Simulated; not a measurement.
# CsBr (Pm-3m):V_Br, thermodynamic levels from a 54-atom cell, part 2 of 2

Wanted: the transition levels of a vacancy in CsBr (Pm-3m), from a cell of 54 host atoms with 1 Br taken out.

Place-levels on PBEsol runs: charge-transition levels and formation energies with image-charge correction and potential alignment at the atomic sites; PAW set soft_1.

So far. Step 3 (Levels against the band edges, PBEsol): Under PBEsol the gap is 4.45 eV, (+1/0) 3.83, (0/−1) 4.56 (outside the gap) (with band filling) eV.

**3. Levels against the band edges, PBEsol (continued)**

Limit set by the element alone; other compounds of these elements are not counted. Chemical potentials from the elements' reference states: Cs 0.00 eV, Br -3.56 eV. Formation energies (Cs-rich), with the Fermi level at the valence top and at the conduction bottom (gap 4.45 eV):

| charge | at valence top (eV) | at conduction bottom (eV) | correction included (eV) |
| --- | --- | --- | --- |
| +1 | -3.45 | 0.99 | 0.03 |
| 0 | 0.38 | 0.38 | 0.00 |
| −1 | 4.93 | 0.49 | 0.11 |

Fermi level (eV), lowest formation energy (eV) and a bar from the least value:
```
     0.00      -3.45 
     0.40      -3.05 ###
     0.81      -2.65 ######
     1.21      -2.24 #########
     1.62      -1.84 #############
     2.02      -1.43 ################
     2.43      -1.03 ###################
     2.83      -0.62 ######################
     3.23      -0.22 #########################
     3.64       0.18 ############################
     4.04       0.38 ##############################
     4.45       0.38 ##############################
```

**4. The same at the relaxations' own k-points**

The relaxations' own energies give the levels at their sampling, for comparison.

Input file levels.relax_mesh.yaml:

```yaml
host:
  run: host.relax.run
states: [qm1.relax.run, q0_M1.relax.run, qp1.relax.run, qm1_M2.relax.run]
chemical_potentials:
  Br:
    energy: -2736.484622
    dataset: "<sha256 of the dataset>"
```

Command:

```
> dft place-levels levels.relax_mesh.yaml -- --threads 4 --pin off --max-ram 15073MiB
```

Numbers of over 12 decimals in the logs are rounded to 6 here.

The log of the run:

```text
(+1/0) 3.832 eV above the valence edge, 0.614 eV under the conduction edge
[...]
formation energy of charge +1: +0.110 eV with the Fermi level at the valence edge
formation energy of charge 0: +3.942 eV with the Fermi level at the valence edge
formation energy of charge -1: +8.497 eV with the Fermi level at the valence edge
  edges by pbesol, gap 4.446 eV; the host is sampled to repeats of 18.00 Å
[... the lines on each state left out ...]
```

Wall time 0.11 s (4 threads of Arm Neoverse V2, shared host).

Levels between neighbouring charges, in eV above the valence top:

|  | gap (eV) | (+1/0) | (0/−1) |
| --- | --- | --- | --- |
| one point at (¼, ¼, ¼) | 4.45 | 3.83 | 4.56 |
| a 2×2×2 shifted mesh | 4.45 | 3.83 | 4.56 |

Going from one point at (¼, ¼, ¼) to a 2×2×2 shifted mesh moves the levels that carry no band-filling term by up to 0.00 eV and formation energies against the elements by up to 0.00 eV; band-filling terms, which differ between samplings, are in these energies.

**5. place-levels, r2SCAN**

r2SCAN on the same structure is run to see how far the result rests on the functional, though not on the errors that semilocal functionals share; the sampling changes too, to one point at (¼, ¼, ¼), so differences hold both changes.

Input file qm1.r2scan/input.yaml:

```yaml
crystal:
  checkpoint: "../qm1.relax.run"
  host: checkpoint
total_charge: -1
basis:
  ecutwfc: 500
  xc_grid: 2
hamiltonian:
  xc: r2scan
  pseudopotentials: { kind: paw, paw: { folder: soft_1 } }
kpoints:
  mp_grid: { grid: [1, 1, 1], shift: [0.25, 0.25, 0.25] }
scf:
  occupations: { method: fermi_dirac, width: 0.01 }
  max_iter: 60
output:
  forces: true
  eigenvalues: true
  charged_corrections:
    epsilon: 2.98
    static_epsilon: 12.13
    defect_position: [0.5, 0.5, 0.5]
  eigenstates: { localisation: true }
  populations: true
  band_densities: [{ bands: [v1, v1] }, { bands: [c1, c1] }]
  write_density: true
  write_potential: true
  volumetric_format: npy
checkpoint:
  write: "../qm1.r2scan.run"
  compress: false
  write_wavefunctions: false
  write_every: 100000
```

It took 85 s on 4 threads; peak memory 4 GiB; 5.5 min of CPU time.

Input file levels.r2scan.yaml:

```yaml
host:
  run: host.r2scan.run
states: [qm1.r2scan.run, q0_M1.r2scan.run, qp1.r2scan.run, qm1_M2.r2scan.run]
geometry_from:
  qm1.r2scan.run: qm1.relax.run
  q0_M1.r2scan.run: q0_M1.relax.run
  qp1.r2scan.run: qp1.relax.run
  qm1_M2.r2scan.run: qm1_M2.relax.run
chemical_potentials:
  Br:
    energy: -2792.869391
    dataset: "<sha256 of the dataset>"
```

Command:

```
> dft place-levels levels.r2scan.yaml -- --threads 4 --pin off --max-ram 15073MiB
```

The log of the run:

```text
(+1/0) 4.117 eV above the valence edge, 1.247 eV under the conduction edge
(0/-1) 5.422 eV above the valence edge, in the conduction band
formation energy of charge +1: +0.263 eV with the Fermi level at the valence edge
formation energy of charge 0: +4.380 eV with the Fermi level at the valence edge
formation energy of charge -1: +9.802 eV with the Fermi level at the valence edge
  edges by r2scan, gap 5.365 eV; the host is sampled to repeats of 18.00 Å
[... the lines on each state left out ...]
```

Elapsed: 0.2 s, on 4 threads.

Under r2SCAN the gap is 5.36 eV, (+1/0) 4.12, (0/−1) 5.42 (outside the gap) eV.

**6. Side by side**

Levels between neighbouring charges, in eV above each run's own valence top:

|  | gap (eV) | (+1/0) | (0/−1) | CPU time a state at this stage (restarts are quicker than cold starts) |
| --- | --- | --- | --- | --- |
| PBEsol, 2×2×2 shifted mesh | 4.45 | 3.83 | 4.56 | 17 min |
| r2SCAN on PBEsol structures, (¼, ¼, ¼) | 5.36 | 4.12 | 5.42 | 11 min |

**7. Summary of results**

| Quantity | Value |
| --- | --- |
| gap of the host | 4.45 eV (PBEsol) |
| level (plus 1/0) | 3.83 eV above the valence top |
| level (0/minus 1) | 4.56 eV above the valence top, past the conduction bottom (4.69 eV above the valence top without the band-filling term) |
| lowest of the charges placed, just above the valence top (0.02 eV) | +1 |
| lowest of the charges placed, just below the conduction bottom (0.02 eV) | 0 |
| lowest formation energy at mid-gap of the charges run, Br-rich | 2.33 eV |
| lowest formation energy at mid-gap of the charges run, Cs-rich | -1.23 eV |

What this shows: Of the charges placed (−1, 0 and +1), the lowest changes at 3.83 eV (+1/0) above the valence top, in a gap of 4.45 eV. Charges above +1 were not placed, so these runs say nothing of levels that involve them. States placed: +1 at 0 μB; 0 at 1 μB; −1 at 0 μB and 2 μB. Other spin states or structures, where not listed, weren't placed. The program finds carriers beyond a band edge of the host and adds a band-filling term at charge −1 (-0.14 eV); steps to such a charge show no bound level, and a defect level inside a band would be read the same way. Going from one point at (¼, ¼, ¼) to a 2×2×2 shifted mesh moves the levels that carry no band-filling term by up to 0.00 eV and formation energies against the elements by up to 0.00 eV; band-filling terms, which differ between samplings, are in these energies. The program doubts the alignment of potentials for at least one state, a sign that the cell is small. Keep in mind: PBEsol makes the gap too small and tends to spread out bound carriers; spin–orbit coupling, which can matter with heavy atoms, is left out.

[Logs are printed without paths, hosts, clocks, repeated set-up lines and the standing remarks that a program may print on its own settings, such as how far it seeks lower states.]

[Hosts, paths, dates, database ids (printed as entryN), source tags and the programs' standing remarks are cut or masked in the printed files.]

[Where a table of states has a column of steps, it counts the stored structures, which are thinned; the runs took as many ionic steps or more.]

[A defect's name tells the site on which it was built; relaxed atoms can leave that site.]

[For some hosts the program warned that the k-mesh of the response run may be too coarse for force constants and the static dielectric constant; such warnings are not shown here.]
